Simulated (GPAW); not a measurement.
# BaF2 (P6_3/mmc): the F K absorption edge

How do site, polarisation and core hole shape the F K edge of BaF2 (P6_3/mmc)?

Main program and level: GPAW 26.7.0; X-ray absorption from dipole matrix elements to empty bands, plane-wave PAW LDA.

**1. Set-up**

Symmetry: P6_3/mmc, No. 194, hexagonal system. The conventional cell has a = 4.455 Å, b = 4.455 Å, c = 6.217 Å, α = 90.00°, β = 90.00°, γ = 120.00°. Nearest to Ba lie 11 F at 2.57 to 3.11 Å. Nearest to F lie 5 Ba at 2.57 to 3.11 Å. Nearest to F lie 6 F at 3.01 Å and 6 Ba at 3.01 Å. Farther neighbours and most contacts between anions are not listed.

As a file:

```cif
data_structure
_symmetry_space_group_name_H-M 'P 1'
_symmetry_Int_Tables_number 1
_cell_length_a 4.4554
_cell_length_b 4.4554
_cell_length_c 6.2167
_cell_angle_alpha 90.000
_cell_angle_beta 90.000
_cell_angle_gamma 120.000
_cell_volume 106.87
loop_
_atom_site_label
_atom_site_type_symbol
_atom_site_fract_x
_atom_site_fract_y
_atom_site_fract_z
_atom_site_occupancy
Ba1 Ba 0.66667 0.33333 0.75000 1
Ba2 Ba 0.33333 0.66667 0.25000 1
F3 F 0.33333 0.66667 0.75000 1
F4 F 0.66667 0.33333 0.25000 1
F5 F 0.00000 0.00000 0.00000 1
F6 F 0.00000 0.00000 0.50000 1
```

**2. The field without a hole**

A plain self-consistent run shows whether there is a gap, which decides the set-up of the core-hole run.

Input file scf.py:

```python
import numpy as np
from ase import Atoms
from ase.parallel import parprint, paropen
from gpaw import GPAW, PW, FermiDirac, Mixer, MixerDif, setup_paths
from gpaw.test import gen
setup_paths.insert(0, '.')
gen('F', name='nch1s', xcname='LDA', corehole=(1, 0, 0), write_xml=True)
from gpaw.mpi import world
world.barrier()

atoms = Atoms('Ba2F4',
    cell=[[4.45539047, 0, 0],
     [-2.22769523, 3.85848133, 0],
     [0, 0, 6.21667]],
    scaled_positions=[[0.66666667, 0.33333333, 0.75],
     [0.33333333, 0.66666667, 0.25],
     [0.33333333, 0.66666667, 0.75],
     [0.66666667, 0.33333333, 0.25],
     [0, 0, 0],
     [0, 0, 0.5]],
    pbc=True)
atoms.calc = calc = GPAW(legacy_gpaw=True, mode=PW(500), xc='LDA', setups={2: 'nch1s'},
    kpts={'size': (7, 7, 4), 'gamma': True}, occupations=FermiDirac(0.05),
    charge=0, mixer=Mixer(0.1, 5, 50), maxiter=150,
    convergence={'density': 0.0001}, txt='scf.txt')
energy = atoms.get_potential_energy() + calc.get_reference_energy()
ef = calc.get_fermi_level()
out = dict(energy=energy, fermi=ef, forces=atoms.get_forces().tolist())
parprint(f'all-electron energy {energy:.4f} eV, Fermi level {ef:.4f} eV')
ev = np.array([[calc.get_eigenvalues(k, s) for k in range(len(calc.get_ibz_k_points()))] for s in range(calc.get_number_of_spins())])
out['homo'], out['lumo'], out['counts'] = ev[ev < ef].max(), ev[ev > ef].min(), sorted(set((ev < ef).sum((0, 2)).tolist()))
out['filled'] = (ev[:, 0] < ef).sum(1).tolist()
import json
with paropen('out.json', 'w') as f:
    json.dump(out, f)
```

The run is started by

```bash
OMP_NUM_THREADS=1 mpirun -n 4 gpaw python scf.py
```

Numbers of over 12 decimals in the logs are rounded to 6 here.

The log of the run:

```text
Input parameters:
  convergence: {density: 0.0001}
  kpts: {gamma: True,
         size: (7, 7, 4)}
  maxiter: 150
  mixer: {backend: pulay,
          beta: 0.1,
          method: separate,
          nmaxold: 5,
          weight: 50}
  mode: {ecut: 500.0,
         name: pw}
  occupations: {fixmagmom: False,
                name: fermi-dirac,
                width: 0.05}
  setups: {2: nch1s}

Initialize ...

[... PAW data sets ...]

Reference energy: -453011.382270  # eV

Spin-paired calculation

[... convergence settings ...]
Symmetries present (total): 1
  [... symmetry matrices ...]

196 k-points: 7 x 7 x 4 Monkhorst-Pack grid + [0.000000,0.000000,1/8]
99 k-points in the irreducible part of the Brillouin zone
       k-points in crystal coordinates                weights
   0:     0.00000000    0.00000000    0.00000000          1/196
   1:     0.00000000    0.00000000    0.25000000          2/196
   2:     0.00000000    0.00000000    0.50000000          1/196
   3:     0.00000000    0.14285714   -0.25000000          2/196
   4:     0.00000000    0.14285714    0.00000000          2/196
   5:     0.00000000    0.14285714    0.25000000          2/196
   6:     0.00000000    0.14285714    0.50000000          2/196
   7:     0.00000000    0.28571429   -0.25000000          2/196
   8:     0.00000000    0.28571429    0.00000000          2/196
   9:     0.00000000    0.28571429    0.25000000          2/196
          ...
  98:     0.42857143    0.42857143    0.50000000          2/196

Wave functions: Plane wave expansion
  Cutoff energy: 500.000 eV
  Number of coefficients (min, max): 2681, 2734
  Pulay-stress correction: 0.000000 eV/Ang^3 (de/decut=0.000000)
  Using FFTW library
  Wavefunction extrapolation:
    Improved wavefunction reuse through dual PAW basis

Occupation numbers: Fermi-Dirac:
  width: 0.0500  # eV

Eigensolver
   Davidson(niter=2)

Densities:
  Coarse grid: 24*24*35 grid
  Fine grid: 48*48*70 grid
  Total Charge: 0.000000

Density mixing:
  Method: separate
  Backend: pulay
  Linear mixing parameter: 0.1
  old densities: 5
  Width of damping distribution: 1.1
  Damping of long wavelength oscillations: 50

[... Hamiltonian set-up ...]
Number of atoms: 6
Number of atomic orbitals: 26
Number of bands in calculation: 26
Number of valence electrons: 48
Bands to converge: occupied

... initialized

Initializing position-dependent things.

Density initialized from atomic densities
Creating initial wave functions:
  26 bands from LCAO basis set

         F
             Ba

       F
         Ba  F

       F

Atomic positions and initial magnetic moments

Positions:
   0 Ba     2.227695    1.286160    4.662502    ( 0.0000,  0.0000,  0.0000)
   1 Ba    -0.000000    2.572321    1.554167    ( 0.0000,  0.0000,  0.0000)
   2 F     -0.000000    2.572321    4.662502    ( 0.0000,  0.0000,  0.0000)
   3 F      2.227695    1.286160    1.554167    ( 0.0000,  0.0000,  0.0000)
   4 F      0.000000    0.000000    0.000000    ( 0.0000,  0.0000,  0.0000)
   5 F      0.000000    0.000000    3.108335    ( 0.0000,  0.0000,  0.0000)

Unit cell:
           periodic     x           y           z      points  spacing
  1. axis:    yes    4.455390    0.000000    0.000000    24     0.1608
  2. axis:    yes   -2.227695    3.858481    0.000000    24     0.1608
  3. axis:    yes    0.000000    0.000000    6.216670    35     0.1776

  Lengths:   4.455390   4.455390   6.216670
  Angles:   90.000000  90.000000 120.000000

Effective grid spacing dv^(1/3) = 0.1744

iter:   1   -37.515510
iter:   2   -36.714694   -0.92  -1.17
iter:   3   -35.927883   -0.49  -1.26
iter:   4   -35.938087   -1.25  -1.48
iter:   5   -35.887243   -1.62  -1.80
iter:   6   -35.887565   -2.51  -2.36
iter:   7   -35.884407c  -3.85  -2.46
iter:   8   -35.878296c  -2.62  -2.50
iter:   9   -35.878610c  -3.89  -3.08
iter:  10   -35.878147c  -4.96  -3.00
iter:  11   -35.878058c  -3.95  -3.30
iter:  12   -35.878031c  -5.73  -3.69
iter:  13   -35.878015c  -5.49  -3.86
iter:  14   -35.878025c  -5.71  -4.21c
iter:  15   -35.878016c  -6.41  -3.97
iter:  16   -35.878016c  -5.66  -4.22c
iter:  17   -35.878017c  -6.03  -4.28c
iter:  18   -35.878015c  -6.65  -4.31c
iter:  19   -35.878015c  -6.90  -4.84c
iter:  20   -35.878015c  -7.00  -4.86c
iter:  21   -35.878015c  -7.07  -4.85c
iter:  22   -35.878015c  -8.29c -5.03c

Converged after 22 iterations.

Dipole moment: (-0.000000, 0.000000, 0.000000) |e|*Ang

Energy contributions relative to reference atoms: (reference = -453011.382270)

Kinetic:        +22.256402
Potential:      -22.501210
External:        +0.000000
XC:             -36.444123
Entropy (-ST):   -0.000000
Local:           +0.810915
SIC:             +0.000000
--------------------------
Free energy:    -35.878015
Extrapolated:   -35.878015

Showing only first 2 kpts
 Kpt  Band  Eigenvalues  Occupancy
  0    22      3.03091    2.00000
  0    23      3.31547    2.00000
  0    24      8.96077    0.00000
  0    25     11.40297    0.00000

  1    22      2.97509    2.00000
  1    23      3.08654    2.00000
  1    24      9.71335    0.00000
  1    25     11.59840    0.00000

Fermi level: 5.23338

Gap: 5.645 eV
Transition (v -> c):
  (s=0, k=0, n=23, [0.00, 0.00, 0.00]) -> (s=0, k=0, n=24, [0.00, 0.00, 0.00])
No difference between direct/indirect transitions

Forces in eV/Ang:
  0 Ba    0.00001   -0.00001    0.00002
  1 Ba   -0.00001    0.00001   -0.00002
  2 F    -0.00004    0.00002   -0.00021
  3 F     0.00004   -0.00002    0.00021
  4 F     0.00000   -0.00000    0.00000
  5 F     0.00000    0.00000   -0.00000
Scalar-relativistic atomic LDA calculation for F (Fluorine, Z=9)
Core hole in 1s state (1s occupation: 2.0)
300 radial gridpoints.
|------------------------------------------------|
|------------------------------------------------|
[... the atom generator's iteration count ...]

Energy contributions:
-------------------------
Kinetic:      +98.924702
XC:            -9.628727
Potential:   -188.480882
-------------------------
Total:        -99.184907

state      eigenvalue         ekin         rmax
-----------------------------------------------
1s^2.0 :   -24.213779    36.855229        0.115
2s^2.0 :    -1.089490     4.159703        0.767
2p^5.0 :    -0.415007     3.378968        0.703
-----------------------------------------------
(units: Bohr and Hartree)

Generating PAW setup
Kinetic energy of the core from tauc = 73.784289
Cutoffs:
rc(s)=1.200
rc(p)=1.200
rc(d)=1.200
rc(vbar)=1.080
rc(comp)=1.200
rc(nct)=1.200

Kinetic energy of the core states: 73.710458
Charge: 0.0
Core electrons: 2.0
Valence electrons: 7.0
Pseudo-core charge: 0.000387
Shape function alpha=6.944
Pseudo-electron charge 6.013308
state    eigenvalue         norm
--------------------------------
2s(2) :    -1.089490     1.062936
*s    :    -0.089490
2p(5) :    -0.415007     0.777410
*p    :     0.584993
*d    :     0.000000
--------------------------------

Diagonalizing with gridspacing h=0.050

state   all-electron     PAW
-------------------------------
2s:      -1.089490    -1.091166
2p:      -0.415007    -0.417133
*d:                    0.051257
*f:                    0.077758
-------------------------------
all-electron energy -453047.2603 eV, Fermi level 5.2334 eV
```

Elapsed: 91 s, on 4 MPI ranks of Arm Neoverse N1, shared host; peak memory 0.24 GiB.

The mesh shows a gap of 5.65 eV, so the hole is first treated in a charged cell, without the excited electron.

**3. Spectrum without a core hole, F atom 3**

Without a hole the spectrum is the empty density of states of the right symmetry on the absorber, weighted by matrix elements. It needs only the small cell and serves as the baseline. The data set with a hole of occupation 0 only carries the core orbital.

The absorber has 3 Ba at 2.57 Å and 2 Ba at 3.11 Å (distorted trigonal bipyramidal, site symmetry -6m2).

Input file xas.py:

```python
import numpy as np
from ase import Atoms
from ase.parallel import parprint, paropen
from gpaw import GPAW, PW, FermiDirac, Mixer, MixerDif, setup_paths
from gpaw.test import gen
setup_paths.insert(0, '.')
gen('F', name='nch1s', xcname='LDA', corehole=(1, 0, 0), write_xml=True)
from gpaw.mpi import world
world.barrier()

atoms = Atoms('Ba2F4',
    cell=[[4.45539047, 0, 0],
     [-2.22769523, 3.85848133, 0],
     [0, 0, 6.21667]],
    scaled_positions=[[0.66666667, 0.33333333, 0.75],
     [0.33333333, 0.66666667, 0.25],
     [0.33333333, 0.66666667, 0.75],
     [0.66666667, 0.33333333, 0.25],
     [0, 0, 0],
     [0, 0, 0.5]],
    pbc=True)
atoms.calc = calc = GPAW(legacy_gpaw=True, mode=PW(500), xc='LDA', setups={2: 'nch1s'},
    kpts={'size': (7, 7, 4), 'gamma': True}, occupations=FermiDirac(0.02),
    charge=0, mixer=Mixer(0.1, 5, 50), maxiter=150,
    convergence={'density': 0.0001}, txt='scf.txt')
energy = atoms.get_potential_energy() + calc.get_reference_energy()
ef = calc.get_fermi_level()
out = dict(energy=energy, fermi=ef, forces=atoms.get_forces().tolist())
parprint(f'all-electron energy {energy:.4f} eV, Fermi level {ef:.4f} eV')
ev = np.array([[calc.get_eigenvalues(k, s) for k in range(len(calc.get_ibz_k_points()))] for s in range(calc.get_number_of_spins())])
out['homo'], out['lumo'], out['counts'] = ev[ev < ef].max(), ev[ev > ef].min(), sorted(set((ev < ef).sum((0, 2)).tolist()))
out['filled'] = (ev[:, 0] < ef).sum(1).tolist()

from ase.units import Ha
from gpaw.xas import dipole_matrix_elements
nb = int(calc.get_number_of_electrons() / 2) + 67
top, nb = nb, nb + 8 + nb // 12
nscf = calc.fixed_density(kpts={'size': (6, 6, 4), 'gamma': True}, nbands=nb,
    convergence={'bands': top, 'eigenstates': 1e-5}, maxiter=60, txt='nscf.txt')
cell = atoms.cell.array
ops = [cell.T @ U.T @ np.linalg.inv(cell.T) for U in nscf.wfs.kd.symmetry.op_scc]
filled = [24]  # bands filled in the ground state, by spin
E = np.arange(-25, 34, 0.1)
fwhm = np.interp(E, [4, 25], [0.9, 3.5])
Y, X, zero, highest = 0, 0, 1e9, 1e9
for spin in range(nscf.get_number_of_spins()):
    wfs = nscf.wfs
    A = dipole_matrix_elements(wfs.setups[2])
    eps = np.zeros((wfs.kd.nibzkpts, nb))
    d = np.zeros((3, A.shape[1], wfs.kd.nibzkpts, nb), complex)
    for kpt in wfs.kpt_u:
        if kpt.s == spin and 2 in kpt.P_ani:
            eps[kpt.k] = kpt.eps_n * Ha
            d[:, :, kpt.k] = (kpt.weight * wfs.nspins / 2) ** 0.5 * np.inner(A, kpt.P_ani[2])
    world.sum(eps)
    world.sum(d)
    T = np.einsum('amkn,bmkn->abkn', d, d.conj()).real
    T = sum(np.einsum('ai,ijkn,bj->abkn', R, T, R) for R in ops) / len(ops)
    empty = np.ones_like(eps, bool) & (np.arange(nb) >= filled[spin])
    zero, highest = min(zero, eps[empty].min()), min(highest, eps[:, top - 1].min())
    lines = [(eps, T, empty)] if spin == 0 else lines + [(eps, T, empty)]
for eps, T, empty in lines:
    f = np.einsum('aakn->akn', T).reshape(3, -1)
    x = eps.ravel() - zero
    w = np.interp(x, E, fwhm) / 2.35482
    g = np.exp(-0.5 * ((E[:, None] - x) / w) ** 2) / (w * (2 * np.pi) ** 0.5)
    Y = Y + (f * empty.ravel()) @ g.T
    X = X + (f * ~empty.ravel()) @ g.T
out.update(E=E.round(2).tolist(), xas=Y.tolist(), xes=X.tolist(), zero=zero, valid=highest - zero, nk=len(eps), nb=nb)
for i in range(0, len(E), 10):
    parprint(f'{E[i]:7.2f}', *(f'{v:10.3e}' for v in Y[:, i]))
import json
with paropen('out.json', 'w') as f:
    json.dump(out, f)
```

The run is started by

```bash
OMP_NUM_THREADS=1 mpirun -n 4 gpaw python xas.py
```

The log of the run:

```text
Input parameters:
  convergence: {density: 0.0001}
  kpts: {gamma: True,
         size: (7, 7, 4)}
  maxiter: 150
  mixer: {backend: pulay,
          beta: 0.1,
          method: separate,
          nmaxold: 5,
          weight: 50}
  mode: {ecut: 500.0,
         name: pw}
  occupations: {fixmagmom: False,
                name: fermi-dirac,
                width: 0.02}
  setups: {2: nch1s}

Initialize ...

[...]
*p    :     0.584993
*d    :     0.000000
--------------------------------

Diagonalizing with gridspacing h=0.050

state   all-electron     PAW
-------------------------------
2s:      -1.089490    -1.091166
2p:      -0.415007    -0.417133
*d:                    0.051257
*f:                    0.077758
-------------------------------
all-electron energy -453047.2603 eV, Fermi level 5.2334 eV
[...]
32.00  4.473e-05  4.473e-05  6.158e-05
  33.00  4.381e-05  4.381e-05  6.483e-05
[key lines of the parts left out:]
Converged after 22 iterations.
Dipole moment: (-0.000000, 0.000000, 0.000000) |e|*Ang
Free energy:    -35.878015
Fermi level: 5.23338
```

Elapsed: 4.1 min, on 4 MPI ranks; peak memory 0.44 GiB.

The F K spectrum, F atom 3, no core hole (energy from the lowest empty level; intensity scaled to a mean of 1 over the first 20 eV; polarised curves are means over the symmetry-equivalent atoms):

| E (eV) | isotropic | ε ⊥ c | ε ∥ c |
| --- | --- | --- | --- |
| -2.0 | 0.00 | 0.00 | 0.00 |
| -1.4 | 0.00 | 0.00 | 0.00 |
| -0.8 | 0.00 | 0.00 | 0.00 |
| -0.2 | 0.01 | 0.00 | 0.01 |
| 0.4 | 0.14 | 0.03 | 0.36 |
| 1.0 | 0.80 | 0.16 | 2.08 |
| 1.6 | 1.75 | 0.44 | 4.35 |
| 2.2 | 1.52 | 0.76 | 3.04 |
| 2.8 | 1.25 | 1.15 | 1.45 |
| 3.4 | 1.73 | 1.78 | 1.64 |
| 4.0 | 2.25 | 2.80 | 1.15 |
| 4.6 | 2.11 | 2.92 | 0.51 |
| 5.2 | 0.92 | 1.27 | 0.23 |
| 5.8 | 0.46 | 0.55 | 0.27 |
| 6.4 | 0.66 | 0.82 | 0.35 |
| 7.0 | 0.76 | 0.91 | 0.45 |
| 7.6 | 0.66 | 0.73 | 0.53 |
| 8.2 | 0.62 | 0.64 | 0.60 |
| 8.8 | 0.76 | 0.75 | 0.78 |
| 9.4 | 1.04 | 1.02 | 1.09 |
| 10.0 | 1.37 | 1.37 | 1.38 |
| 10.6 | 1.59 | 1.63 | 1.51 |
| 11.2 | 1.53 | 1.56 | 1.48 |
| 11.8 | 1.25 | 1.18 | 1.40 |
| 12.4 | 1.01 | 0.86 | 1.32 |
| 13.0 | 0.91 | 0.77 | 1.18 |
| 13.6 | 0.82 | 0.73 | 0.99 |
| 14.2 | 0.70 | 0.64 | 0.82 |
| 14.8 | 0.58 | 0.53 | 0.68 |
| 15.4 | 0.52 | 0.51 | 0.53 |
| 16.0 | 0.54 | 0.59 | 0.44 |
| 16.6 | 0.64 | 0.74 | 0.43 |
| 17.2 | 0.74 | 0.87 | 0.48 |
| 17.8 | 0.81 | 0.96 | 0.53 |
| 18.4 | 0.86 | 0.99 | 0.59 |
| 19.0 | 0.88 | 0.98 | 0.67 |
| 19.6 | 0.89 | 0.96 | 0.76 |
| 20.2 | 0.90 | 0.93 | 0.84 |
| 20.8 | 0.91 | 0.91 | 0.90 |
| 21.4 | 0.91 | 0.90 | 0.93 |
| 22.0 | 0.90 | 0.88 | 0.93 |
| 22.6 | 0.89 | 0.86 | 0.93 |
| 23.2 | 0.86 | 0.83 | 0.91 |
| 23.8 | 0.82 | 0.78 | 0.88 |
| 24.4 | 0.76 | 0.73 | 0.84 |
| 25.0 | 0.71 | 0.67 | 0.79 |
| 25.6 | 0.67 | 0.64 | 0.75 |
| 26.2 | 0.67 | 0.64 | 0.74 |
| 26.8 | 0.71 | 0.69 | 0.75 |
| 27.4 | 0.78 | 0.77 | 0.78 |
| 28.0 | 0.85 | 0.88 | 0.80 |
| 28.6 | 0.93 | 0.99 | 0.80 |
| 29.2 | 0.98 | 1.07 | 0.82 |
| 29.8 | 1.02 | 1.10 | 0.87 |

Main maxima below 24 eV (height): 1.8 eV (1.80), 4.2 eV (2.31), 7.0 eV (0.76), 10.8 eV (1.61) and 21.1 eV (0.91). A K edge sees empty p states on the absorber.

The same matrix elements for filled bands give the F K emission of F atom 3 (ground-state approximation; energy from the lowest empty level, largest value 1):

| E (eV) | emission |
| --- | --- |
| -24.00 | 0.00 |
| -23.25 | 0.00 |
| -22.50 | 0.00 |
| -21.75 | 0.00 |
| -21.00 | 0.00 |
| -20.25 | 0.00 |
| -19.50 | 0.00 |
| -18.75 | 0.00 |
| -18.00 | 0.00 |
| -17.25 | 0.00 |
| -16.50 | 0.00 |
| -15.75 | 0.00 |
| -15.00 | 0.02 |
| -14.25 | 0.01 |
| -13.50 | 0.00 |
| -12.75 | 0.00 |
| -12.00 | 0.00 |
| -11.25 | 0.00 |
| -10.50 | 0.00 |
| -9.75 | 0.00 |
| -9.00 | 0.01 |
| -8.25 | 0.37 |
| -7.50 | 0.96 |
| -6.75 | 0.41 |
| -6.00 | 0.17 |
| -5.25 | 0.01 |
| -4.50 | 0.00 |
| -3.75 | 0.00 |
| -3.00 | 0.00 |
| -2.25 | 0.00 |
| -1.50 | 0.00 |
| -0.75 | 0.00 |
| 0.00 | 0.00 |
| 0.75 | 0.00 |
| 1.50 | 0.00 |
| 2.25 | 0.00 |
| 3.00 | 0.00 |

Emission maxima: -7.6 eV (1.00).

(Continued in part 2 of 4.)

[Banner, clock and machine lines of the logs are left out without a mark of their own.]

[Logs are printed without paths, hosts, clocks, repeated set-up lines and the standing remarks that a program may print on its own settings, such as how far it seeks lower states.]

[Hosts, paths, dates, database ids (printed as entryN), source tags and the programs' standing remarks are cut or masked in the printed files.]

[Lists of maxima count a maximum above −3 eV only where it reaches 4 % of the highest in the window and stands out from its surroundings by 2 % of it (1.5 % where it reaches 55 %); shoulders and weaker maxima are passed over, and of the rest the first, up to two pre-edge ones and the few strongest are named.]
